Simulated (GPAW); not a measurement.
## Be K ELNES/XANES of Be (Im-3m) from DFT

What does one-electron theory with a core hole give for the Be K edge of Be (Im-3m)?

Main program and level: GPAW 26.7.0; X-ray absorption from dipole matrix elements to empty bands, plane-wave PAW LDA.

This is not the structure that Be takes at ambient pressure and room temperature (hexagonal, No. 194); it is a model or a phase of other conditions.

## 1. Set-up

Symmetry: Im-3m, No. 229, cubic system. The conventional cell has a = 2.506 Å, b = 2.506 Å, c = 2.506 Å, α = 90.00°, β = 90.00°, γ = 90.00°. Nearest to Be lie 8 Be at 2.17 Å.

As a file:

```
Be
1.0
    -1.25312    1.25312    1.25312
     1.25312   -1.25312    1.25312
     1.25312    1.25312   -1.25312
Be
1
Direct
  0.00000 0.00000 0.00000
```

## 2. Ground state of the crystal

The ground state comes first: it tells whether the system has a gap, which decides how the excited electron is treated.

scf.py reads:

```python
import numpy as np
from ase import Atoms
from ase.parallel import parprint, paropen
from gpaw import GPAW, PW, FermiDirac, Mixer, MixerDif, setup_paths
from gpaw.test import gen
setup_paths.insert(0, '.')
gen('Be', name='nch1s', xcname='LDA', corehole=(1, 0, 0), write_xml=True)
from gpaw.mpi import world
world.barrier()

atoms = Atoms('Be',
    cell=[[-1.25312095, 1.25312095, 1.25312095],
     [1.25312095, -1.25312095, 1.25312095],
     [1.25312095, 1.25312095, -1.25312095]],
    scaled_positions=[[0, 0, 0]],
    pbc=True)
atoms.calc = calc = GPAW(legacy_gpaw=True, mode=PW(430, force_complex_dtype=True), xc='LDA', setups={0: 'nch1s'},
    kpts={'size': (14, 14, 14), 'gamma': True}, occupations=FermiDirac(0.05),
    charge=0, mixer=Mixer(0.1, 5, 50), maxiter=150,
    convergence={'density': 0.0001, 'eigenstates': 1e-6}, txt='scf.txt')
energy = atoms.get_potential_energy() + calc.get_reference_energy()
ef = calc.get_fermi_level()
out = dict(energy=energy, fermi=ef, forces=atoms.get_forces().tolist())
parprint(f'all-electron energy {energy:.4f} eV, Fermi level {ef:.4f} eV')
ev = np.array([[calc.get_eigenvalues(k, s) for k in range(len(calc.get_ibz_k_points()))] for s in range(calc.get_number_of_spins())])
out['homo'], out['lumo'], out['counts'] = ev[ev < ef].max(), ev[ev > ef].min(), sorted(set((ev < ef).sum((0, 2)).tolist()))
out['filled'] = (ev[:, 0] < ef).sum(1).tolist()
import json
with paropen('out.json', 'w') as f:
    json.dump(out, f)
```

Command:

```
> OMP_NUM_THREADS=1 mpirun -n 2 gpaw python scf.py
```

Numbers of over 12 decimals in the logs are rounded to 6 here.

Log:

```text
Input parameters:
  convergence: {density: 0.0001,
                eigenstates: 1e-06}
  kpts: {gamma: True,
         size: (14, 14, 14)}
  maxiter: 150
  mixer: {backend: pulay,
          beta: 0.1,
          method: separate,
          nmaxold: 5,
          weight: 50}
  mode: {ecut: 430.0,
         force_complex_dtype: True,
         name: pw}
  occupations: {fixmagmom: False,
                name: fermi-dirac,
                width: 0.05}
  setups: {0: nch1s}

Initialize ...

[... PAW data sets ...]

Reference energy: -393.188449  # eV

Spin-paired calculation

[... convergence settings ...]
Symmetries present (total): 48
  [... symmetry matrices ...]

2744 k-points: 14 x 14 x 14 Monkhorst-Pack grid + [1/28,1/28,1/28]
104 k-points in the irreducible part of the Brillouin zone
       k-points in crystal coordinates                weights
   0:     0.00000000    0.00000000    0.00000000          1/2744
   1:     0.07142857    0.00000000    0.00000000         12/2744
   2:     0.07142857    0.07142857   -0.07142857          6/2744
   3:     0.14285714    0.00000000   -0.07142857         24/2744
   4:     0.14285714    0.00000000    0.00000000         12/2744
   5:     0.14285714    0.07142857   -0.07142857         24/2744
   6:     0.14285714    0.14285714   -0.14285714          6/2744
   7:     0.21428571   -0.07142857   -0.07142857          8/2744
   8:     0.21428571    0.00000000   -0.07142857         48/2744
   9:     0.21428571    0.00000000    0.00000000         12/2744
          ...
 103:     0.50000000    0.50000000    0.50000000          1/2744

Wave functions: Plane wave expansion
  Cutoff energy: 430.000 eV
  Number of coefficients (min, max): 141, 164
  Pulay-stress correction: 0.000000 eV/Ang^3 (de/decut=0.000000)
  Using FFTW library
  Wavefunction extrapolation:
    Improved wavefunction reuse through dual PAW basis

Occupation numbers: Fermi-Dirac:
  width: 0.0500  # eV

Eigensolver
   Davidson(niter=2)

Densities:
  Coarse grid: 12*12*12 grid
  Fine grid: 24*24*24 grid
  Total Charge: 0.000000

Density mixing:
  Method: separate
  Backend: pulay
  Linear mixing parameter: 0.1
  old densities: 5
  Width of damping distribution: 1.1
  Damping of long wavelength oscillations: 50

[... Hamiltonian set-up ...]
Number of atoms: 1
Number of atomic orbitals: 4
Number of bands in calculation: 4
Number of valence electrons: 2
Bands to converge: occupied

... initialized

Initializing position-dependent things.

Density initialized from atomic densities
Creating initial wave functions:
  4 bands from LCAO basis set

       Be

Atomic positions and initial magnetic moments

Positions:
   0 Be     0.000000    0.000000    0.000000    ( 0.0000,  0.0000,  0.0000)

Unit cell:
           periodic     x           y           z      points  spacing
  1. axis:    yes   -1.253121    1.253121    1.253121    12     0.1477
  2. axis:    yes    1.253121   -1.253121    1.253121    12     0.1477
  3. axis:    yes    1.253121    1.253121   -1.253121    12     0.1477

  Lengths:   2.170469   2.170469   2.170469
  Angles:  109.471221 109.471221 109.471221

Effective grid spacing dv^(1/3) = 0.1658

iter:   1    -4.108042
iter:   2    -4.111759   -2.58  -1.68
iter:   3    -4.123603   -3.12  -1.71
iter:   4    -4.124700   -4.70  -2.31
iter:   5    -4.124700   -6.29c -3.05
iter:   6    -4.124699c  -7.19c -3.31
iter:   7    -4.124699c  -9.36c -4.56c

Converged after 7 iterations.

Dipole moment: (0.000000, -0.000000, 0.000000) |e|*Ang

Energy contributions relative to reference atoms: (reference = -393.188449)

Kinetic:         +2.901053
Potential:       -1.068498
External:        +0.000000
XC:              -5.959097
Entropy (-ST):   -0.000417
Local:           +0.002052
SIC:             +0.000000
--------------------------
Free energy:     -4.124907
Extrapolated:    -4.124699

Showing only first 2 kpts
 Kpt  Band  Eigenvalues  Occupancy
  0     0     -3.91667    2.00000
  0     1     27.16254    0.00000
  0     2     27.16254    0.00000

  1     0     -3.74094    2.00000
  1     1     26.31820    0.00000
  1     2     26.49399    0.00000

Fermi level: 8.27695

No gap
No difference between direct/indirect transitions

Forces in eV/Ang:
  0 Be   -0.00000   -0.00000    0.00000
Scalar-relativistic atomic LDA calculation for Be (Beryllium, Z=4)
Core hole in 1s state (1s occupation: 2.0)
300 radial gridpoints.
|------------------------------------------------|
|------------------------------------------------|
[... the atom generator's iteration count ...]

Energy contributions:
-------------------------
Kinetic:      +14.316614
XC:            -2.514724
Potential:    -26.251299
-------------------------
Total:        -14.449409

state      eigenvalue         ekin         rmax
-----------------------------------------------
1s^2.0 :    -3.856640     6.590816        0.269
2s^2.0 :    -0.205785     0.567491        2.042
2p^0.0 :    -0.077135     0.368156        2.282
-----------------------------------------------
(units: Bohr and Hartree)

Generating PAW setup
Kinetic energy of the core from tauc = 13.184401
Cutoffs:
rc(s)=1.500
rc(p)=1.500
rc(d)=1.500
rc(vbar)=1.350
rc(comp)=1.500
rc(nct)=1.500

Kinetic energy of the core states: 13.181632
Charge: 0.0
Core electrons: 2.0
Valence electrons: 2.0
Pseudo-core charge: 0.147398
Shape function alpha=4.444
Pseudo-electron charge 2.143853
state    eigenvalue         norm
--------------------------------
2s(2) :    -0.205785     0.998227
*s    :     0.794215
2p(0) :    -0.077135     0.989984
*p    :     0.922865
*d    :     0.000000
--------------------------------

Diagonalizing with gridspacing h=0.050

state   all-electron     PAW
-------------------------------
2s:      -0.205785    -0.205855
2p:      -0.077135    -0.077225
*d:                    0.040062
*f:                    0.071942
-------------------------------
all-electron energy -397.3131 eV, Fermi level 8.2770 eV
```

The job ended after 2.9 s (2 MPI ranks of Arm Neoverse V2, shared host; peak memory 0.15 GiB).

The mesh shows no gap, so the system is treated as a metal and the core electron is put at the Fermi level (neutral cell).

## 3. Spectrum without a core hole, Be atom 1

Without a hole the spectrum is the empty density of states of the right symmetry on the absorber, weighted by matrix elements. It needs only the small cell and serves as the baseline. The data set with a hole of occupation 0 only carries the core orbital.

The absorber has 8 Be at 2.17 Å and 6 Be at 2.51 Å (cube and octahedron, as in bcc, site symmetry m-3m).

xas.py reads:

```python
import numpy as np
from ase import Atoms
from ase.parallel import parprint, paropen
from gpaw import GPAW, PW, FermiDirac, Mixer, MixerDif, setup_paths
from gpaw.test import gen
setup_paths.insert(0, '.')
gen('Be', name='nch1s', xcname='LDA', corehole=(1, 0, 0), write_xml=True)
from gpaw.mpi import world
world.barrier()

atoms = Atoms('Be',
    cell=[[-1.25312095, 1.25312095, 1.25312095],
     [1.25312095, -1.25312095, 1.25312095],
     [1.25312095, 1.25312095, -1.25312095]],
    scaled_positions=[[0, 0, 0]],
    pbc=True)
atoms.calc = calc = GPAW(legacy_gpaw=True, mode=PW(430, force_complex_dtype=True), xc='LDA', setups={0: 'nch1s'},
    kpts={'size': (19, 19, 19), 'gamma': True}, occupations=FermiDirac(0.1),
    charge=0, mixer=Mixer(0.1, 5, 50), maxiter=150,
    convergence={'density': 0.0001, 'eigenstates': 1e-6}, txt='scf.txt')
energy = atoms.get_potential_energy() + calc.get_reference_energy()
ef = calc.get_fermi_level()
out = dict(energy=energy, fermi=ef, forces=atoms.get_forces().tolist())
parprint(f'all-electron energy {energy:.4f} eV, Fermi level {ef:.4f} eV')
ev = np.array([[calc.get_eigenvalues(k, s) for k in range(len(calc.get_ibz_k_points()))] for s in range(calc.get_number_of_spins())])
out['homo'], out['lumo'], out['counts'] = ev[ev < ef].max(), ev[ev > ef].min(), sorted(set((ev < ef).sum((0, 2)).tolist()))
out['filled'] = (ev[:, 0] < ef).sum(1).tolist()

from ase.units import Ha
from gpaw.xas import dipole_matrix_elements
nb = int(calc.get_number_of_electrons() / 2) + 8
top = nb
nscf = calc.fixed_density(kpts={'size': (15, 15, 15), 'gamma': True},
    convergence={'eigenstates': 1.0}, txt='nscf.txt')
nscf.diagonalize_full_hamiltonian(nbands=nb)
cell = atoms.cell.array
ops = [cell.T @ U.T @ np.linalg.inv(cell.T) for U in nscf.wfs.kd.symmetry.op_scc]
E = np.arange(-25, 34, 0.1)
fwhm = np.interp(E, [4, 25], [0.9, 3.5])
Y, X, zero, highest = 0, 0, 1e9, 1e9
for spin in range(nscf.get_number_of_spins()):
    wfs = nscf.wfs
    A = dipole_matrix_elements(wfs.setups[0])
    eps = np.zeros((wfs.kd.nibzkpts, nb))
    d = np.zeros((3, A.shape[1], wfs.kd.nibzkpts, nb), complex)
    for kpt in wfs.kpt_u:
        if kpt.s == spin and 0 in kpt.P_ani:
            eps[kpt.k] = kpt.eps_n * Ha
            d[:, :, kpt.k] = (kpt.weight * wfs.nspins / 2) ** 0.5 * np.inner(A, kpt.P_ani[0])
    world.sum(eps)
    world.sum(d)
    T = np.einsum('amkn,bmkn->abkn', d, d.conj()).real
    T = sum(np.einsum('ai,ijkn,bj->abkn', R, T, R) for R in ops) / len(ops)
    empty = eps > ef
    zero, highest = min(zero, eps[empty].min()), min(highest, eps[:, top - 1].min())
    lines = [(eps, T, empty)] if spin == 0 else lines + [(eps, T, empty)]
for eps, T, empty in lines:
    f = np.einsum('aakn->akn', T).reshape(3, -1)
    x = eps.ravel() - zero
    w = np.interp(x, E, fwhm) / 2.35482
    g = np.exp(-0.5 * ((E[:, None] - x) / w) ** 2) / (w * (2 * np.pi) ** 0.5)
    Y = Y + (f * empty.ravel()) @ g.T
    X = X + (f * ~empty.ravel()) @ g.T
out.update(E=E.round(2).tolist(), xas=Y.tolist(), xes=X.tolist(), zero=zero, valid=highest - zero, nk=len(eps), nb=nb)
for i in range(0, len(E), 10):
    parprint(f'{E[i]:7.2f}', *(f'{v:10.3e}' for v in Y[:, i]))
import json
with paropen('out.json', 'w') as f:
    json.dump(out, f)
```

Command:

```
> OMP_NUM_THREADS=1 mpirun -n 2 gpaw python xas.py
```

Log:

```text
Input parameters:
  convergence: {density: 0.0001,
                eigenstates: 1e-06}
  kpts: {gamma: True,
         size: (19, 19, 19)}
  maxiter: 150
  mixer: {backend: pulay,
          beta: 0.1,
          method: separate,
          nmaxold: 5,
          weight: 50}
  mode: {ecut: 430.0,
         force_complex_dtype: True,
         name: pw}
  occupations: {fixmagmom: False,
                name: fermi-dirac,
[...]
*p    :     0.922865
*d    :     0.000000
--------------------------------

Diagonalizing with gridspacing h=0.050

state   all-electron     PAW
-------------------------------
2s:      -0.205785    -0.205855
2p:      -0.077135    -0.077225
*d:                    0.040062
*f:                    0.071942
-------------------------------
all-electron energy -397.3080 eV, Fermi level 8.2519 eV
[...]
32.00  6.458e-04  6.458e-04  6.458e-04
  33.00  6.008e-04  6.008e-04  6.008e-04
[key lines of the parts left out:]
Converged after 7 iterations.
Dipole moment: (-0.000000, 0.000000, -0.000000) |e|*Ang
Free energy:     -4.121885
Fermi level: 8.25191
```

It took 5.3 s on 2 MPI ranks; peak memory 0.16 GiB; 10 s of CPU time.

The Be K spectrum, Be atom 1, no core hole (energy from the lowest empty level; intensity scaled to a mean of 1 over the first 20 eV):

```
E (eV)  intensity
  -2.0       0.00
  -1.5       0.00
  -1.0       0.00
  -0.5       0.07
   0.0       0.29
   0.5       0.53
   1.0       0.69
   1.5       0.66
   2.0       0.50
   2.5       0.60
   3.0       0.70
   3.5       0.55
   4.0       0.70
   4.5       0.80
   5.0       0.83
   5.5       0.88
   6.0       0.86
   6.5       0.85
   7.0       0.89
   7.5       0.92
   8.0       0.89
   8.5       0.88
   9.0       0.95
   9.5       1.04
  10.0       1.12
  10.5       1.23
  11.0       1.33
  11.5       1.37
  12.0       1.35
  12.5       1.32
  13.0       1.32
  13.5       1.36
  14.0       1.45
  14.5       1.60
  15.0       1.74
  15.5       1.80
  16.0       1.74
  16.5       1.56
  17.0       1.31
  17.5       1.04
  18.0       0.79
  18.5       0.59
  19.0       0.44
  19.5       0.35
  20.0       0.29
  20.5       0.27
  21.0       0.26
  21.5       0.27
  22.0       0.28
  22.5       0.31
  23.0       0.34
  23.5       0.39
  24.0       0.44
  24.5       0.50
  25.0       0.55
  25.5       0.60
  26.0       0.63
  26.5       0.65
  27.0       0.65
  27.5       0.64
  28.0       0.62
  28.5       0.60
  29.0       0.58
  29.5       0.56
  30.0       0.55
```

Main maxima below 24 eV (height): 1.2 eV (0.71), 2.9 eV (0.72), 7.4 eV (0.92), 11.5 eV (1.37) and 15.5 eV (1.80). A K edge sees empty p states on the absorber.

The same matrix elements for filled bands give the Be K emission of Be atom 1 (ground-state approximation; energy from the lowest empty level, largest value 1):

```
E (eV)  emission
-24.00      0.00
-23.25      0.00
-22.50      0.00
-21.75      0.00
-21.00      0.00
-20.25      0.00
-19.50      0.00
-18.75      0.00
-18.00      0.00
-17.25      0.00
-16.50      0.00
-15.75      0.00
-15.00      0.00
-14.25      0.00
-13.50      0.00
-12.75      0.00
-12.00      0.01
-11.25      0.05
-10.50      0.10
 -9.75      0.16
 -9.00      0.22
 -8.25      0.32
 -7.50      0.39
 -6.75      0.55
 -6.00      0.69
 -5.25      1.00
 -4.50      0.83
 -3.75      0.85
 -3.00      0.51
 -2.25      0.55
 -1.50      0.21
 -0.75      0.35
  0.00      0.17
  0.75      0.00
  1.50      0.00
  2.25      0.00
  3.00      0.00
```

Emission maxima: -5.2 eV (1.00), -4.0 eV (0.95), -2.4 eV (0.60) and -0.6 eV (0.37).

## 4. Reference energy of the supercell

The photon energy needs a difference of total energies, so the cell and mesh of the coming hole run are first run without a hole.

scf.py: that of step 2 with these lines changed.

```diff
@@ -10,10 +10,24 @@
 
-atoms = Atoms('Be',
-    cell=[[-1.25312095, 1.25312095, 1.25312095],
-     [1.25312095, -1.25312095, 1.25312095],
-     [1.25312095, 1.25312095, -1.25312095]],
-    scaled_positions=[[0, 0, 0]],
+atoms = Atoms('Be15',
+    cell=[[3.75936285, -1.25312095, -3.75936285],
+     [3.75936285, -3.75936285, 1.25312095],
+     [-3.75936285, -1.25312095, -3.75936285]],
+    scaled_positions=[[0, 0, 0],
+     [0.26666667, 0.2, 0.13333333],
+     [0.53333333, 0.4, 0.26666667],
+     [0.13333333, 0.6, 0.06666667],
+     [0.8, 0.6, 0.4],
+     [0.66666667, 0, 0.33333333],
+     [0.06666667, 0.8, 0.53333333],
+     [0.4, 0.8, 0.2],
+     [0.93333333, 0.2, 0.46666667],
+     [0.2, 0.4, 0.6],
+     [0.46666667, 0.6, 0.73333333],
+     [0.33333333, 0, 0.66666667],
+     [0.73333333, 0.8, 0.86666667],
+     [0.6, 0.2, 0.8],
+     [0.86666667, 0.4, 0.93333333]],
     pbc=True)
 atoms.calc = calc = GPAW(legacy_gpaw=True, mode=PW(430, force_complex_dtype=True), xc='LDA', setups={0: 'nch1s'},
-    kpts={'size': (14, 14, 14), 'gamma': True}, occupations=FermiDirac(0.05),
+    kpts={'size': (6, 6, 6), 'gamma': True}, occupations=FermiDirac(0.1),
     charge=0, mixer=Mixer(0.1, 5, 50), maxiter=150,
```

Command:

```
> OMP_NUM_THREADS=1 mpirun -n 2 gpaw python scf.py
```

Log:

```text
Input parameters:
  convergence: {density: 0.0001,
                eigenstates: 1e-06}
  kpts: {gamma: True,
         size: (6, 6, 6)}
  maxiter: 150
  mixer: {backend: pulay,
          beta: 0.1,
          method: separate,
          nmaxold: 5,
          weight: 50}
  mode: {ecut: 430.0,
         force_complex_dtype: True,
         name: pw}
  occupations: {fixmagmom: False,
                name: fermi-dirac,
[...]
--------------------------------
2s(2) :    -0.205785     0.998227
*s    :     0.794215
2p(0) :    -0.077135     0.989984
*p    :     0.922865
*d    :     0.000000
--------------------------------

Diagonalizing with gridspacing h=0.050

state   all-electron     PAW
-------------------------------
2s:      -0.205785    -0.205855
2p:      -0.077135    -0.077225
*d:                    0.040062
*f:                    0.071942
-------------------------------
all-electron energy -5959.1482 eV, Fermi level 8.2728 eV
[key lines of the parts left out:]
Converged after 8 iterations.
Dipole moment: (0.000000, -0.000000, -0.000000) |e|*Ang
Free energy:    -61.361641
Fermi level: 8.27285
```

Elapsed: 17 s, on 2 MPI ranks; peak memory 0.25 GiB.

Reference energy: -5959.148 eV with the cores included.

[end of part 1 of 3]

[Banner, clock and machine lines of the logs are left out without a mark of their own.]

[Logs are printed without paths, hosts, clocks, repeated set-up lines and the standing remarks that a program may print on its own settings, such as how far it seeks lower states.]

[Hosts, paths, dates, database ids (printed as entryN), source tags and the programs' standing remarks are cut or masked in the printed files.]

[Lists of maxima count a maximum above −3 eV only where it reaches 4 % of the highest in the window and stands out from its surroundings by 2 % of it (1.5 % where it reaches 55 %); shoulders and weaker maxima are passed over, and of the rest the first, up to two pre-edge ones and the few strongest are named.]
